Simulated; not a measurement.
# ZnCu2GeS4: unfolded bands

Aim: the bands of ZnCu2GeS4 unfolded onto the small cell's zone, to see what the superstructure does to them.

Program: an electronic-structure code. Level of theory: DFT, LDA, plane-wave PAW, default files, scalar-relativistic. Results are calculated unless marked as measured.

### 1. Set-up

Symmetry: I-42m, No. 121, tetragonal system. Conventional cell: a = 5.269 Å, b = 5.269 Å, c = 10.592 Å, α = 90.00°, β = 90.00°, γ = 90.00°. Ge has 4 S at 2.26 Å nearest. Nearest to Zn lie 4 S at 2.34 Å. Nearest to Cu lie 4 S at 2.27 Å. Nearest to S lie 1 Ge at 2.26 Å and 2 Cu at 2.27 Å and 1 Zn at 2.34 Å. Farther neighbours and most contacts between anions are not listed.

Coordinates:

```cif
data_structure
_symmetry_space_group_name_H-M 'P 1'
_symmetry_Int_Tables_number 1
_cell_length_a 6.4749
_cell_length_b 6.4749
_cell_length_c 6.4749
_cell_angle_alpha 131.986
_cell_angle_beta 131.986
_cell_angle_gamma 70.250
_cell_volume 147.00
loop_
_atom_site_label
_atom_site_type_symbol
_atom_site_fract_x
_atom_site_fract_y
_atom_site_fract_z
_atom_site_occupancy
Ge1 Ge 0.50000 0.50000 0.00000 1
Zn2 Zn 0.00000 0.00000 0.00000 1
Cu3 Cu 0.75000 0.25000 0.50000 1
Cu4 Cu 0.25000 0.75000 0.50000 1
S5 S 0.61542 0.12988 0.00000 1
S6 S 0.38458 0.38458 0.51446 1
S7 S 0.12988 0.61542 0.00000 1
S8 S 0.87012 0.87012 0.48554 1
```

### 2. Effective bands

The supercell folds the bands of 4 small cells together. Projecting each state on the small cell's wave vectors undoes that and gives the initial-state part of what angle-resolved photoemission maps, without matrix elements.

input.yaml

```yaml
crystal:
  lattice:
    - [-2.6342953058, 2.6342953058, 5.2958273112]
    - [2.6342953058, -2.6342953058, 5.2958273112]
    - [2.6342953058, 2.6342953058, -5.2958273112]
  atoms:
    - { symbol: Ge, position: [0.5, 0.5, 0.0] }
    - { symbol: Zn, position: [0.0, 0.0, 0.0] }
    - { symbol: Cu, position: [0.75, 0.25, 0.5] }
    - { symbol: Cu, position: [0.25, 0.75, 0.5] }
    - { symbol: S, position: [0.6154192, 0.12987864, 0.0] }
    - { symbol: S, position: [0.3845808, 0.3845808, 0.51445944] }
    - { symbol: S, position: [0.12987864, 0.6154192, 0.0] }
    - { symbol: S, position: [0.87012136, 0.87012136, 0.48554056] }
kpoints:
  mp_grid: { grid: [8, 8, 8] }
  band_path:
    path:
      - [[0.0, 0.0, 0.0], [0.0, 0.0, 0.5], [0.25, 0.25, 0.25], [0.0, 0.5, 0.0], [0.0, 0.0, 0.0], [0.5, 0.5, -0.5], [0.311859, 0.688141, -0.311859]]
      - [[-0.311859, 0.311859, 0.311859], [0.0, 0.0, 0.0]]
      - [[0.0, 0.0, 0.5], [-0.123718, 0.123718, 0.5]]
      - [[0.5, 0.5, -0.123718], [0.5, 0.5, -0.5]]
    npoints: 5
scf:
  occupations: { method: fermi_dirac, width: 0.02 }
  n_extra_bands: 10
hamiltonian:
  xc: lda
  pseudopotentials: { kind: paw }
output:
  forces: true
  stress: true
  dos:
    projected: true
    de: 0.05
    e_range: [-30, 12]
    nscf_kmesh: { grid: [10, 10, 10] }
  fatbands: true
  eigenstates:
    kpoints:
      - [0.0, 0.0, 0.0]
      - [0.08362, 0.08362, -0.08362]
      - [0.16724, 0.16724, -0.16724]
      - [0.25086, 0.25086, -0.25086]
      - [0.33448, 0.33448, -0.33448]
      - [0.4181, 0.4181, -0.4181]
      # [... 46 more points ...]
      - [0.08663, -0.07975, -0.08663]
      - [0.045035, -0.038155, -0.045035]
    e_range: [-12.0, 8.0]
    unfold: { supercell_matrix: [[2, 0, -1], [0, 2, -1], [-1, -1, 2]] }
  write_density: true
  write_potential: true
  elf: true
  volumetric_format: npy
```

Run with:

```sh
> dft run input.yaml --threads 4 --pin off --max-ram 10240MiB --backend cpu --events-out ev --progress --plain --runs-dir out
```

Numbers of over 12 decimals in the logs are rounded to 6 here.

What it wrote:

```text
scf.n_extra_bands = 10 over 44 filled bands (N_el = 88.0): the run solves 54 bands
Engine: dft, x86_64-unknown-linux-gnu
Pseudopotentials: kind: paw
Pseudopotential: Ge, paw, valence charge 14, recommended cutoff 420 eV (normal), Ge.paw
Pseudopotential: Zn, paw, valence charge 12, recommended cutoff 420 eV (normal), Zn.paw
Pseudopotential: Cu, paw, valence charge 19, recommended cutoff 420 eV (normal), Cu.paw
Pseudopotential: S, paw, valence charge 6, recommended cutoff 420 eV (normal), S.paw
Functional definition: SPW92
  exchange = slater_x
  correlation = pw_c
Crystal: 8 atoms, lattice volume = 147.002 Å³
Basis set: ecut = 420 eV, 2897 PW (Γ)
Bands: 54, of which v1, the nominal top of the filled ones, is band 44 counted from 1 (43 counted from 0)
Symmetry: 8 space group operations
Space group: I-42m (ITA 121), of the structure as read, at distance tolerance 5.3e-5 Å
k-points: 59 of 512 (time reversal used)
Non-local potential: Ge, projectors of the file, l = 0: 2, l = 1: 2, l = 2: 3, l = 3: 1
Non-local potential: Zn, projectors of the file, l = 0: 2, l = 1: 2, l = 2: 3, l = 3: 1
Non-local potential: Cu, projectors of the file, l = 0: 3, l = 1: 2, l = 2: 3, l = 3: 1
Non-local potential: S, projectors of the file, l = 0: 2, l = 1: 2, l = 2: 2
PAW form: soft (Blöchl's): semilocal exchange-correlation on the pseudo side does not see the compensation charge
PAW frozen core: Ge, regenerated for the run's functional, and the local potential with it (the file was generated under x = pbe(κ = 0.804, μ = 0.219515), c = pbe(β = 0.066725))
PAW frozen core: Zn, regenerated for the run's functional, and the local potential with it (the file was generated under x = pbe(κ = 0.804, μ = 0.219515), c = pbe(β = 0.066725))
PAW frozen core: Cu, regenerated for the run's functional, and the local potential with it (the file was generated under x = pbe(κ = 0.804, μ = 0.219515), c = pbe(β = 0.066725))
PAW frozen core: S, regenerated for the run's functional, and the local potential with it (the file was generated under x = pbe(κ = 0.804, μ = 0.219515), c = pbe(β = 0.066725))
PAW one-centre angular grid: Ge, 590 points (default); XC on 64 Gauss nodes
PAW one-centre angular grid: Zn, 590 points (default); XC on 64 Gauss nodes
PAW one-centre angular grid: Cu, 590 points (default); XC on 64 Gauss nodes
PAW one-centre angular grid: S, 110 points (default); XC on 64 Gauss nodes
Initial density: superposition of atomic densities (neutral atoms: chi_scale 0, normalization atom), corrected by the library's trained network
Initial wavefunctions: pseudopotential atomic-orbital guess
Functional: x = slater, c = lda
SCF iter   1: F=—  HF=-24055.407842 eV  |F-HF|=—  |Δ(HF+E_count)|=         —  Δρ=1.07e-2  dr2=9.77e-2  ethr=1.77e-3  ⟨swp⟩=6.2  Hψ=12477  notcnv=0  defer=6
preconditioner: auto → Resta (q_TF=auto, 2.505 Å⁻¹)  ε∞=5.5  [insulator: Δε(μ)=0.293 eV  Ē_g=12.243 eV  σ=0.020 eV  W_gap=1.00  n_scr=36 (ndim 8)  ℏωp=26.0 eV  f_vac=0.030  D(μ)=0.00/eV (n_scr^D=0)  ε∞_Penn≈5.5]
SCF iter   2: F=—  HF=-24055.402379 eV  |F-HF|=—  |Δ(HF+E_count)|=   5.46e-3  Δρ=8.59e-3  dr2=8.68e-2  ethr=1.11e-4  ⟨swp⟩=2.0  Hψ=6636  notcnv=0  defer=269
SCF iter   3: F=—  HF=-24055.384623 eV  |F-HF|=—  |Δ(HF+E_count)|=   1.78e-2  Δρ=4.08e-3  dr2=1.38e-2  ethr=9.86e-5  ⟨swp⟩=2.0  Hψ=4226  notcnv=0  defer=269
SCF iter   4: F=—  HF=-24055.381462 eV  |F-HF|=—  |Δ(HF+E_count)|=   3.16e-3  Δρ=1.21e-3  dr2=1.13e-3  ethr=1.57e-5  ⟨swp⟩=2.0  Hψ=4631  notcnv=0  defer=265
SCF iter   5: F=—  HF=-24055.381127 eV  |F-HF|=—  |Δ(HF+E_count)|=   3.35e-4  Δρ=3.23e-4  dr2=1.13e-4  ethr=1.29e-6  ⟨swp⟩=2.1  Hψ=4449  notcnv=0  defer=265
SCF iter   6: F=—  HF=-24055.381107 eV  |F-HF|=—  |Δ(HF+E_count)|=   2.02e-5  Δρ=7.64e-5  dr2=1.08e-5  ethr=1.29e-7  ⟨swp⟩=2.4  Hψ=4617  notcnv=0  defer=265
SCF iter   7: F=—  HF=-24055.381139 eV  |F-HF|=—  |Δ(HF+E_count)|=   3.19e-5  Δρ=4.62e-5  dr2=2.69e-6  ethr=1.22e-8  ⟨swp⟩=2.1  Hψ=3853  notcnv=0  defer=265
SCF iter   8: F=—  HF=-24055.381139 eV  |F-HF|=—  |Δ(HF+E_count)|=   3.26e-7  Δρ=1.21e-5  dr2=1.58e-7  ethr=3.06e-9  ⟨swp⟩=2.1  Hψ=4143  notcnv=0  defer=265
SCF iter   9: F=-24055.381139 eV  HF=-24055.381139 eV  |F-HF|=4.47e-9  |Δ(HF+E_count)|=   1.74e-8  Δρ=4.52e-6  dr2=2.00e-8  ethr=1.14e-10  ⟨swp⟩=12.4  Hψ=20827  notcnv=0
SCF 1 converged in 9 iterations: F = -24055.381139 eV  dr2 = 2.00e-8
  greatest PAW one-centre occupation: 1.000 electrons in one spin orbital (limit 2), on the Cu atom at site 3 (counted from 0), in its partial waves of l = 0
NSCF: frozen V_eff on 49 k-points
NSCF: frozen V_eff on 102 k-points
[...]
SCF converged after 9 iterations
Free energy (F): -24055.381139 eV
Harris-Foulkes:  -24055.381139 eV  (|F-HF|=4.47e-9)
Internal energy: -24055.381139 eV  (E = F + TS)
E sigma→0 (E₀):  -24055.381139 eV
Entropy (-TS):   -0.000000 eV (-0.000 meV/atom)
Fermi energy:    8.331551 eV
--- Per-component energies (eV) ---
  E_band       = -1146.178914
  E_kinetic    = 1275.113904
  E_local      = -16184.215059  (includes V_loc(G=0)·N_el)
  E_nonlocal   = 1957.594245
  E_hartree    = 7082.756983
  E_xc         = -772.954793
  E_vxc        = -699.591098  (∫ρ·V_xc dr)
  E_paw        = -9170.216190  (= ΣΔE_a)
  E_vpaw       = -1660.612432  (= ΣTr[D̂ρ^β])
  E_aug_tail   = 0.000275  (compensation charges beyond the density's cutoff)
  E_ewald      = -8248.438082
  E_core_change = 4.977578  (= ΣΔE_core)
  E_smearing   = -0.000000  (= −TS)
  E_closure    = 0.000000  (closes the sum)
  Σ components = -24055.381139   (vs F -24055.381139, Δ=0.00e0)
--- Forces (eV/Å), atoms counted from 1 ---
  atom   1  Ge     0.00000000     0.00000000     0.00000000
  atom   2  Zn     0.00000000     0.00000000     0.00000000
  atom   3  Cu     0.00000000    -0.00000000    -0.00000000
  atom   4  Cu     0.00000000     0.00000000    -0.00000000
  atom   5  S     -0.09575431     0.09575431    -0.21593201
  atom   6  S     -0.09575431    -0.09575431     0.21593201
  atom   7  S      0.09575431    -0.09575431    -0.21593201
  atom   8  S      0.09575431     0.09575431     0.21593201
  max |Σ_I F_I| component: 2.78e-17 eV/Å
--- Stress (GPa, compression-positive) ---
       -3.469363       0.000000       0.000000
        0.000000      -3.469363      -0.000000
       -0.000000      -0.000000      -3.496101
  P = ⅓ Tr σ = -3.4783 GPa (-34.783 kbar)
--- Band table (eV; the first three rows and the last of 59) ---
  k-point 0: bands = [... 40 lower, 6.2690, 7.8242, 8.1398, 8.1398, 8.5053, 9.9931, 11.3144, 11.6719, ... 6 higher]
  k-point 1: bands = [... 40 lower, 6.4629, 7.4116, 7.7027, 8.0950, 9.1058, 10.3688, 11.3535, 11.7997, ... 6 higher]
  k-point 2: bands = [... 40 lower, 6.7633, 7.0246, 7.1530, 7.9564, 9.3942, 10.9126, 11.4565, 11.6846, ... 6 higher]
  k-point 58: bands = [... 40 lower, 6.5728, 6.6829, 7.3522, 7.3522, 9.5719, 10.1096, 10.1096, 10.1964, ... 6 higher]
```

The job ended after 25 s (4 threads of Intel Xeon 6975P-C (Granite Rapids), shared host; peak memory 1.1 GiB; 95 s of CPU time).

Numbers from this step:

* free energy: -24055.3811 eV
* Fermi energy: 8.332 eV
* symmetry operations: 8
* pressure: -3.478 GPa
* gap on the k-mesh: 0.3655 eV
* zero of energy: valence-band maximum
* share of occupied states in no projected shell: 0.01 of the occupied states in the window
* gap on the path: 0.3655 eV
* least direct gap on the path: 0.3655 eV
* valence top on path: 0 eV

A(k,E), total over k along the path and E. Zero: valence-band maximum.

Ten even steps from '_' (0.01 eV⁻¹) to '@' (1.85 eV⁻¹), each cell a mean:
```
%%%%--::::..........__..::--++##%%%%**==--------==--::::....
--::--::::....::::......::::::::----::::::::::::::----::--..
----......::--::::::--::::::::------::::::....::::....--::--
__..::::::....::::--..____..::..__..........::..______..--..
....::--------::__..........::..........______________....--
::--..__..........__________..--::----::::::....________....
@@==..____..--::..________..::==@@##--........__________..--
++##**==--::::::::....::--==**##**********++++--::....::--::
..::====::..__..--++++==++++==::....----==========++++--..__
++++++****++++++++######**++++++++++++++++++++****++++++++++
--====++****++--::::::::::::::------::--------::::::::::::==
**++==--==**####**====++++************++****##**++====++##%%
----==========++++----====--====----==--------==++++++****==
....------------==++++==----::........::..____..::++**++----
..__..::----------======--::..........::--......------------
..........::::::::::....................::====----::......::
********++++++++++************************************++++++
__________________........________________............______
________....................____________....................
____________________________________________________________
____________________________________________________________
____________________________________________________________
```
Columns: k along the path (Å⁻¹) from 0 to 5.34 (not evenly spaced); rows upwards: E (eV) from -11.5 to 5.04.

Electronic bands along the path, in eV, zero at the valence-band maximum; v1 is the highest filled band, c1 the lowest empty one:

```csv
point,v4,v3,v2,v1,c1,c2,c3,c4
Γ,-1.87,-0.32,0.00,0.00,0.36,1.85,3.17,3.53
0.60 of the way,-1.32,-1.23,-0.90,-0.26,1.23,2.66,3.42,3.61
X,-1.47,-0.60,-0.54,-0.35,0.63,2.28,2.77,4.21
0.60 of the way,-1.40,-0.86,-0.52,-0.36,0.84,2.16,3.15,4.08
P,-1.15,-1.15,-0.52,-0.37,0.96,2.08,3.66,3.66
0.40 of the way,-1.18,-1.09,-0.69,-0.57,1.22,2.52,3.50,3.61
N,-1.35,-1.24,-0.90,-0.84,1.88,3.15,3.40,3.94
0.40 of the way,-1.39,-1.18,-0.76,-0.40,1.57,2.77,3.10,3.30
Γ,-1.87,-0.32,0.00,0.00,0.36,1.85,3.17,3.53
0.60 of the way,-1.72,-1.23,-0.52,-0.52,1.37,1.95,2.50,2.50
M,-1.57,-1.46,-0.79,-0.79,1.43,1.97,1.97,2.06
0.60 of the way,-1.57,-1.24,-1.13,-0.60,1.56,2.20,2.62,2.81
S,-1.44,-1.39,-1.07,-0.52,1.69,2.48,3.30,3.64
jump to S0,-1.44,-1.39,-1.07,-0.52,1.69,2.48,3.30,3.64
0.40 of the way,-1.15,-1.12,-0.92,-0.72,1.72,2.95,3.28,3.60
Γ,-1.87,-0.32,0.00,0.00,0.36,1.85,3.17,3.53
jump to X,-1.47,-0.60,-0.54,-0.35,0.63,2.28,2.77,4.21
0.60 of the way,-1.39,-0.68,-0.64,-0.39,0.76,2.51,2.84,4.20
R,-1.31,-0.79,-0.79,-0.43,0.94,2.80,2.93,4.08
jump to G,-1.31,-0.79,-0.79,-0.43,0.94,2.80,2.93,4.08
0.40 of the way,-1.31,-1.15,-1.07,-0.61,1.46,2.54,2.87,3.02
M,-1.57,-1.46,-0.79,-0.79,1.43,1.97,1.97,2.06
```

Of the projections kept (Ge s, Ge p, Zn s, Zn d, Cu s, Cu d, S s, S p, not projected), the largest for each band there; the rest of the weight can lie on other orbitals:

```csv
point,v4,v3,v2,v1,c1,c2,c3,c4
Γ,Cu d 0.85,S p 0.56,S p 0.55,S p 0.55,S s 0.27,Ge p 0.42,Cu s 0.34,Zn s 0.35
X,Cu d 0.53,S p 0.48,S p 0.49,S p 0.51,S p 0.39,Ge p 0.30,Ge p 0.35,Ge p 0.41
P,Cu d 0.56,Cu d 0.56,Cu d 0.49,S p 0.51,S p 0.51,Zn s 0.36,Ge p 0.38,Ge p 0.38
N,Cu d 0.76,Cu d 0.66,Cu d 0.59,Cu d 0.51,S p 0.56,Ge p 0.47,Ge p 0.43,Zn s 0.47
Γ,Cu d 0.85,S p 0.56,S p 0.55,S p 0.55,S s 0.27,Ge p 0.42,Cu s 0.34,Zn s 0.35
M,Cu d 0.71,Cu d 0.76,Cu d 0.54,Cu d 0.54,S p 0.54,Ge p 0.39,Ge p 0.39,Ge p 0.50
```

Peaks of A(k,E) at the labelled points: for each region the eleven nearest the zero at most, each over 6 % of that point's highest, and the highest may be left out; weight and spread sum the levels within three half widths or 0.3 eV, so near peaks share levels. Peaks of the spectral function, the first 40 of 64 rows:

```csv
point,weight on,E (eV),A (1/eV),weight near the peak,rms spread of levels (eV)
Γ,total,-7.35,1.956,1.318,0.061
Γ,total,-5.75,0.278,0.163,0.173
Γ,total,-4.97,0.234,0.093,0.257
Γ,total,-3.95,1.607,1.262,0.146
Γ,total,-3.23,1.253,1.139,0.256
Γ,total,-2.27,1.587,0.996,0.077
Γ,total,-0.01,2.983,2.884,0.237
Γ,total,1.85,0.373,0.17,0
Γ,total,3.19,0.782,1.09,0.233
Γ,total,3.67,1.338,1.09,0.233
Γ,total,4.87,2.625,1.623,0.013
X,total,-7.33,1.729,1.157,0.065
X,total,-6.11,1.102,0.645,0.074
X,total,-4.99,1.024,0.556,0.071
X,total,-3.97,1.97,1.351,0.119
X,total,-3.23,1.895,1.391,0.228
X,total,-2.27,1.662,1.062,0.094
X,total,-0.01,0.963,0.905,0.239
X,total,1.85,1.265,0.759,0
X,total,3.19,0.924,0.907,0.203
X,total,3.53,0.864,0.907,0.203
X,total,4.87,0.359,0.202,0.011
U,total,-4.17,1.158,1.457,0.293
U,total,-3.85,1.319,1.581,0.351
U,total,-3.33,1.002,1.148,0.252
U,total,-2.09,1.65,1.129,0.164
U,total,-1.39,0.877,0.734,0.225
U,total,-1.03,0.696,0.734,0.225
U,total,-0.19,0.503,0.258,0
U,total,1.25,0.502,0.284,0
U,total,2.77,0.779,0.653,0.256
U,total,3.33,0.551,0.854,0.395
U,total,4.47,0.581,0.312,0.108
K,total,-4.43,0.65,1.029,0.412
K,total,-3.93,1.011,0.886,0.269
K,total,-3.23,0.567,0.41,0.246
K,total,-2.27,1.813,1.416,0.168
K,total,-1.93,1.472,2.343,0.332
K,total,-1.59,1.624,1.423,0.201
K,total,1.51,0.315,0.156,0
```

Edge weights, by row:

```csv
state (among the solved points),E (eV),k1,k2,k3,weight
valence top,0,0,0,0,0.744
valence top,0,0.5,0.5,0,0.229
valence top,0,0.75,0.25,0.5,0.014
valence top,0,0.25,0.75,0.5,0.014
conduction bottom,0.365,0,0,0,0.659
conduction bottom,0.365,0.5,0.5,0,0.211
conduction bottom,0.365,0.75,0.25,0.5,0.065
conduction bottom,0.365,0.25,0.75,0.5,0.065
```

The DOS has structure finer than the step of the table below, so its rows give means over 1 eV, whole bins alone (the curve runs from -27.2 to 4.87 eV). Peaks (eV: height): total -25.7: 100, -7.4: 36.4, -3.9: 15.7, -2.2: 27.8; Cu 3d -3.9: 6.02, -2.2: 26.4; S 3p -4.3: 6.35, -3.9: 9.28, -3.7: 8.46, -3.3: 6.94; Zn 3d -7.4: 32.0; Ge 4p -13.3: 1.18, -5.3: 0.975, -4.7: 0.789, 3.3: 2.14.

* holds the states left over by the projection beside any projected weight of its own, shared among the starred shells. The DOS by E, zero at the valence-band maximum; means over each step; 7 of 12 lines; values in states/eV/cell:

```csv
E (eV),total,Cu 3d,S 3p,Zn 3d,Ge 4p,S 3s,Ge 4s
-26,10.0,4.5e-5,0.00891,0,3.3e-4,0.00673,0
-25,0,0,0,0,0,0,0
-24,0,0,0,0,0,0,0
-23,0,0,0,0,0,0,0
-22,0,0,0,0,0,0,0
-21,0,0,0,0,0,0,0
-20,0,0,0,0,0,0,0
-19,0,0,0,0,0,0,0
-18,0,0,0,0,0,0,0
-17,0,0,0,0,0,0,0
-16,0,0,0,0,0,0,0
-15,1.71,0.0135,0.0687,0.00630,0.00954,1.05,0.366
-14,2.59,0.0332,0.0278,0.0179,0.240,1.92,0.0892
-13,3.70,0.0709,0.0116,0.0438,0.358,3.05,0.00988
-12,0,0,0,0,0,0,0
-11,0,0,0,0,0,0,0
-10,0,0,0,0,0,0,0
-9,2.00,0.0380,0.732,0.149,0.00175,0.323,0.673
-8,0.651,0.00163,0.0583,0.572,0.00951,0.00181,6.0e-4
-7,9.67,0.0378,0.790,8.48,0.110,0.0688,0.0446
-6,4.06,0.219,2.52,0.152,0.420,0.0853,0.00647
-5,5.41,0.609,3.54,0.167,0.583,0.102,0.00540
-4,9.01,2.89,5.44,0.174,0.163,0.0674,0.0147
-3,3.31,0.992,2.01,0.142,0.0295,0.0251,0.00960
-2,11.9,10.2,1.09,0.0299,0.161,0.133,0.0620
-1,6.69,3.91,2.22,0.0281,0.0935,0.155,0.0268
0,1.29,0.591,0.630,0.00699,0.0116,0.00821,0.00199
1,1.36,0.0796,0.639,0.00410,0.0296,0.0896,0.347
2,1.49,0.0622,0.459,0.00276,0.312,0.101,0.182
3,4.37,0.0759,0.808,0.00417,1.44,0.369,0.0406
4,3.85,0.0423,0.787,0.00331,0.701,0.153,0.0168
```

(Continued in part 2 of 3.)

[Logs are printed without paths, hosts, clocks, repeated set-up lines and the standing remarks that a program may print on its own settings, such as how far it seeks lower states.]

[Hosts, paths, dates, database ids (printed as entryN), source tags and the programs' standing remarks are cut or masked in the printed files.]

[Maps of the electrostatic potential energy from the program leave out the sawtooth potential of an applied field or a dipole correction, so their vacuum need not be flat; work functions include it.]
